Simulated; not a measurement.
**P (layers cut from the bulk crystal): band gap by G0W0 on PBE**

Wanted: the gap of P (layers cut from the bulk crystal) with a many-body correction, and the time that it takes.

Method: PBE, then G0W0 on it, plane waves, PAW.

### Step 1. Set-up

The cell holds 4 atoms: 4 P. Its edges and angles: a = 4.440 Å, b = 3.297 Å, c = 27.400 Å, α = 90.0°, β = 90.0°, γ = 90.0°. It derives from P. Vacuum lies along c.

The structure was relaxed with PBE-D3(BJ). The runs that relaxed it are not among those shown. The default PAW set here is soft_1. Its files were made with PBE. The Coulomb interaction is cut off across the vacuum.

### Step 2. Bands along the symmetry lines

Levels along a band path and on the mesh show where this functional puts the band edges.

This step: DFT, PBE, plane waves, PAW.

Contents of input.yaml:

```yaml
crystal:
  lattice:
    - [4.4396593299, 0.0, 0.0]
    - [0.0, 3.2973472277, 0.0]
    - [0.0, 0.0, 27.4]
  atoms:
    - { symbol: P, position: [0.4175149717, 0.3983795, 0.4612761587] }
    - { symbol: P, position: [0.0824850283, 0.8983795, 0.4612761587] }
    - { symbol: P, position: [0.9175149717, 0.8983795, 0.5387238413] }
    - { symbol: P, position: [0.5824850283, 0.3983795, 0.5387238413] }
  periodic: [true, true, false]
kpoints:
  mp_grid: { grid: [4, 6, 1] }
  band_path:
    path: [[0, 0, 0], [0.5, 0, 0], [0.5, 0.5, 0], [0, 0.5, 0], [0, 0, 0]]
    npoints: 10
hamiltonian:
  xc: pbe
  pseudopotentials: { kind: paw, paw: { folder: "./paw" } }
scf:
  occupations: { method: fermi_dirac, width: 0.02 }
  n_extra_bands: 5
output:
  eigenvalues: true
  write_density: true
  write_potential: true
  elf: true
  volumetric_format: npy
```

Command:

```console
$ dft run input.yaml --threads 3 --pin off --max-ram 92160MiB --backend cuda --events-out ev --progress --plain --runs-dir out --devices 1 --max-vram 13GiB
```

Numbers of over 12 decimals in the logs are rounded to 6 here.

The program printed:

```text
scf.n_extra_bands = 5 over 10 filled bands (N_el = 20.0): the run solves 15 bands
GPUs: using 1 of 1 available (devices: 1).
Engine: dft, x86_64-unknown-linux-gnu
Pseudopotentials: kind: paw
Pseudopotential: P, paw, valence charge 5, recommended cutoff 420 eV (normal), <dir>
Functional definition: PBE
  parameter kappa = 0.804
  parameter beta = 0.066725
  exchange = pbe_x(kappa = kappa, mu = beta*pi^2/3)
  correlation = pbe_c(beta = beta)
device memory: the entry about to start is reckoned to put 1.7 GiB on a device that reports 69.2 GiB free (of which the cap on the GPU budget leaves the run 13.0 GiB)
GPU FFT provider: cuFFT
GPU libraries: cuBLAS 13.8.2, cuFFT 12.4.0, cuSOLVER 12.3.4
Crystal: 4 atoms, lattice volume = 401.111 Å³
Basis set: ecut = 420 eV, 7891 PW (Γ)
Bands: 15, of which v1, the nominal top of the filled ones, is band 10 counted from 1 (9 counted from 0)
Symmetry: 8 space group operations
Space group: Pmna (ITA 53), of the structure as read, at distance tolerance 7.4e-5 Å
k-points: 12 of 24
Non-local potential: P, projectors of the file, l = 0: 2, l = 1: 2, l = 2: 1
PAW form: soft (Blöchl's): semilocal exchange-correlation on the pseudo side does not see the compensation charge
PAW one-centre angular grid: P, 110 points (default); XC on 64 Gauss nodes
Initial density: superposition of atomic densities (neutral atoms: chi_scale 0, normalization atom)
Initial wavefunctions: pseudopotential atomic-orbital guess
GPU buffer pool allocated for 138240 grid points (all kernels)
GPU transforms: local potential and band sums: pruned to the plane-wave sphere, on 30×24×192
Functional: x = pbe(κ = 0.804, μ = 0.219515), c = pbe(β = 0.066725)
SCF iter   1: F=—  HF=-3022.824752 eV  |F-HF|=—  |Δ(HF+E_count)|=         —  Δρ=1.74e-2  dr2=9.01e-1  ethr=3.10e-3  ⟨swp⟩=17.3  Hψ=2394  notcnv=0
preconditioner: auto → Resta (q_TF=auto, 1.655 Å⁻¹)  ε∞=1.8  [insulator: Δε(μ)=0.891 eV  Ē_g=9.322 eV  σ=0.020 eV  W_gap=1.00  n_scr=28 (ndim 8)  ℏωp=8.3 eV  f_vac=0.742  D(μ)=0.00/eV (n_scr^D=0)  ε∞_Penn≈1.8  vacuum switching on, ρ_ref=6.3e-3 e/Å³]
SCF iter   2: F=—  HF=-3022.647699 eV  |F-HF|=—  |Δ(HF+E_count)|=   1.77e-1  Δρ=8.96e-3  dr2=2.27e-1  ethr=3.10e-3  ⟨swp⟩=1.4  Hψ=281  notcnv=0
SCF iter   3: F=—  HF=-3022.613390 eV  |F-HF|=—  |Δ(HF+E_count)|=   3.43e-2  Δρ=1.03e-3  dr2=5.16e-3  ethr=1.13e-3  ⟨swp⟩=3.8  Hψ=392  notcnv=0
SCF iter   4: F=—  HF=-3022.610983 eV  |F-HF|=—  |Δ(HF+E_count)|=   2.41e-3  Δρ=2.39e-4  dr2=4.39e-4  ethr=2.58e-5  ⟨swp⟩=3.5  Hψ=524  notcnv=0
SCF iter   5: F=—  HF=-3022.610946 eV  |F-HF|=—  |Δ(HF+E_count)|=   3.69e-5  Δρ=1.10e-4  dr2=7.83e-5  ethr=2.19e-6  ⟨swp⟩=3.2  Hψ=373  notcnv=0
SCF iter   6: F=—  HF=-3022.610911 eV  |F-HF|=—  |Δ(HF+E_count)|=   3.54e-5  Δρ=1.31e-5  dr2=7.88e-7  ethr=3.91e-7  ⟨swp⟩=3.0  Hψ=372  notcnv=0
SCF iter   7: F=—  HF=-3022.610911 eV  |F-HF|=—  |Δ(HF+E_count)|=   7.28e-7  Δρ=4.23e-6  dr2=1.39e-7  ethr=5.00e-10  ⟨swp⟩=9.1  Hψ=998  notcnv=0
SCF iter   8: F=-3022.610911 eV  HF=-3022.610911 eV  |F-HF|=8.04e-10  |Δ(HF+E_count)|=   3.18e-8  Δρ=4.18e-7  dr2=1.32e-9  ethr=5.00e-10  ⟨swp⟩=2.6  Hψ=379  notcnv=0
SCF 1 converged in 8 iterations: F = -3022.610911 eV  dr2 = 1.32e-9
  greatest PAW one-centre occupation: 0.807 electrons in one spin orbital (limit 2), on the P atom at site 3 (counted from 0), in its partial waves of l = 0
device memory: the entry about to start is reckoned to put 3.0 GiB on a device that reports 71.4 GiB free (of which the cap on the GPU budget leaves the run 13.0 GiB)
NSCF: frozen V_eff on 41 k-points, pencils in batches of 32, up to order 68
WARN: The output density's exchange-correlation potential varies sharply where the density is thin. Do not read a vacuum level from v_tot or v_xc, or from such a field of the output density. On a cell that repeats whose density bears no net charge and no dipole along the vacuum's axis use v_es (v_loc + v_h of the components); under efield.dipole_correction with no amplitude use v_es + v_field, which holds any externa [...]
SCF converged after 8 iterations
Free energy (F): -3022.610911 eV
Harris-Foulkes:  -3022.610911 eV  (|F-HF|=8.04e-10)
Internal energy: -3022.610911 eV  (E = F + TS)
E sigma→0 (E₀):  -3022.610911 eV
Fermi energy:    -4.542415 eV
--- Per-component energies (eV) ---
  E_band       = -222.417608
  E_kinetic    = 273.411202
  E_local      = -13751.125206  (includes V_loc(G=0)·N_el)
  E_nonlocal   = 130.265406
  E_hartree    = 6699.045587
  E_xc         = -290.313580
  E_vxc        = -242.281048  (∫ρ·V_xc dr)
  E_paw        = -2232.620133  (= ΣΔE_a)
  E_vpaw       = -30.781054  (= ΣTr[D̂ρ^β])
  E_aug_tail   = -0.000001  (compensation charges beyond the density's cutoff)
  E_ewald      = 6148.725814
  E_smearing   = -0.000000  (= −TS)
  E_closure    = -0.000000  (closes the sum)
  Σ components = -3022.610911   (vs F -3022.610911, Δ=0.00e0)
--- Band table (eV; the first three rows and the last of 12) ---
  k-point 0: bands = [... 6 lower, -8.3918, -6.7811, -6.6930, -4.9102, -4.1747, -3.3679, -2.2188, -1.4751, ... 1 higher]
  k-point 1: bands = [... 6 lower, -9.3157, -7.7687, -6.6423, -5.0576, -3.8573, -2.8787, -1.0948 (-1.0948°), -0.7389, ... 1 higher]
  k-point 2: bands = [... 6 lower, -8.5095, -7.7089, -6.7829, -5.8919, -3.9359, -3.0049, -2.7303, -2.2379, ... 1 higher]
  k-point 11: bands = [... 6 lower, -9.7725, -9.7725, -6.2127, -6.2127, -2.5119, -2.5119, -0.6695, -0.6695, ... 1 higher]
  ° read free of the cell's end (the report's vacuum.weakly_bound_levels)
```

The job ended after 18 s (1 × NVIDIA H100 80GB HBM3 (shared by 6 runs) with 3 threads of AMD EPYC 7R13 (Zen 3), shared host; peak memory 0.97 GiB).

This step gave:

```
filled bands                    : 10
gap                             : 0.7343 eV
valence top at                  : k = (0.000, 0.050, 0.000)
conduction bottom at            : Γ
least direct gap                : 0.7355 eV
cell height                     : 27.4 Å
thickness between outer atoms   : 2.122 Å
ionisation potential (top face) : 4.909 eV
electron affinity (top face)    : 4.175 eV
```

Over mesh and path the gap is 0.734 eV, from k = (0.000, 0.050, 0.000) to k = Γ. The least direct gap found is 0.736 eV, at k = Γ. The program's warnings for this run: xc potential rough in thin density.

The electronic bands at the labelled points (eV, zero at the top of the highest nominally filled band):

| point | band 7 | band 8 | band 9 | band 10 | band 11 | band 12 | band 13 | band 14 |
| --- | --- | --- | --- | --- | --- | --- | --- | --- |
| Γ | -3.48 | -1.87 | -1.78 | 0.00 | 0.73 | 1.54 | 2.69 | 3.43 |
| halfway | -3.23 | -1.98 | -1.46 | -0.59 | 1.75 | 2.06 | 2.10 | 3.15 |
| X | -2.58 | -2.58 | -1.05 | -1.05 | 2.07 | 2.07 | 3.46 | 3.46 |
| halfway | -2.92 | -2.92 | -1.49 | -1.49 | 2.85 | 2.85 | 3.63 | 3.63 |
| S | -4.86 | -4.86 | -1.30 | -1.30 | 2.40 | 2.40 | 4.24 | 4.24 |
| halfway | -3.79 | -3.79 | -1.42 | -1.42 | 1.77 | 1.77 | 3.05 | 3.05 |
| Y | -2.74 | -2.74 | -2.03 | -2.03 | 1.28 | 1.28 | 1.94 | 1.94 |
| halfway | -4.05 | -2.97 | -1.69 | -0.47 | 1.24 | 1.44 | 3.25 | 3.60 |
| Γ | -3.48 | -1.87 | -1.78 | 0.00 | 0.73 | 1.54 | 2.69 | 3.43 |

ELF in the ca plane at fractional y = 0.398, with atoms of P within 0.2 Å of it. It is the smooth field of the valence electrons, not physical close to the nuclei.

Values, 7 rows by 16 columns, each cell a mean:
```
0.00 0.00 0.00 0.00 0.00 0.00 0.00 0.01 0.04 0.05 0.18 0.24 0.06 0.01 0.00 0.00
0.00 0.00 0.00 0.00 0.00 0.00 0.00 0.07 0.29 0.22 0.45 0.51 0.28 0.03 0.00 0.00
0.00 0.00 0.00 0.00 0.00 0.00 0.05 0.57 0.91 0.75 0.57 0.27 0.76 0.21 0.01 0.00
0.00 0.00 0.00 0.00 0.00 0.00 0.12 0.76 0.80 0.47 0.80 0.68 0.92 0.35 0.01 0.00
0.00 0.00 0.00 0.00 0.00 0.00 0.04 0.43 0.56 0.35 0.58 0.79 0.62 0.10 0.00 0.00
0.00 0.00 0.00 0.00 0.00 0.00 0.01 0.08 0.36 0.50 0.15 0.13 0.06 0.00 0.00 0.00
0.00 0.00 0.00 0.00 0.00 0.00 0.00 0.02 0.11 0.17 0.06 0.07 0.02 0.00 0.00 0.00
```
Columns run along c (16.0 Å, from fractional 0.14 to 0.72 of the cell), rows up along a (4.4 Å). Atoms in or near the plane, at fractional coordinates: P at (0.46, 0.42), P at (0.54, 0.58).

Electrostatic potential energy in the ca plane at fractional y = 0.398, with atoms of P within 0.2 Å of it. With pseudopotentials it is smooth inside the atoms' cores, unlike the true potential.

Ten even steps from '0' (-48 eV) to '9' (0 eV), each cell a mean:
```
99999999999999999999999999999999999999999999
99999999999999999999999999999888899999999999
99999999999999999999999999998755789999999999
99999999999999999999999988887200379999999999
99999999999999999999999755686000069999999999
99999999999999999999998400266100179999999999
99999999999999999999997100057522589999999999
99999999999999999999997200068877899999999999
99999999999999999999998522479999999999999999
99999999999999999999999877899999999999999999
99999999999999999999999999999999999999999999
99999999999999999999999999999999999999999999
```
Columns run along c (16.0 Å, from fractional 0.14 to 0.72 of the cell; values clipped at the 3rd and 97th percentile), rows up along a (4.4 Å). Atoms in or near the plane, at fractional coordinates: P at (0.46, 0.42), P at (0.54, 0.58).

(Part 1 of 2 ends here.)

[Paths, hosts, dates, memory and timing lines, banners, echoed tables and standing remarks are left out of the program output.]

[Logs are printed without paths, hosts, clocks, repeated set-up lines and the standing remarks that a program may print on its own settings, such as how far it seeks lower states.]

[Runs of the session that timed out or met a known fault of the program may be left out.]

[Cells called generated may have been cut or substituted from an entry of the Crystallography Open Database or the Materials Project.]

[Hosts, paths, dates, database ids (printed as entryN), source tags and the programs' standing remarks are cut or masked in the printed files.]
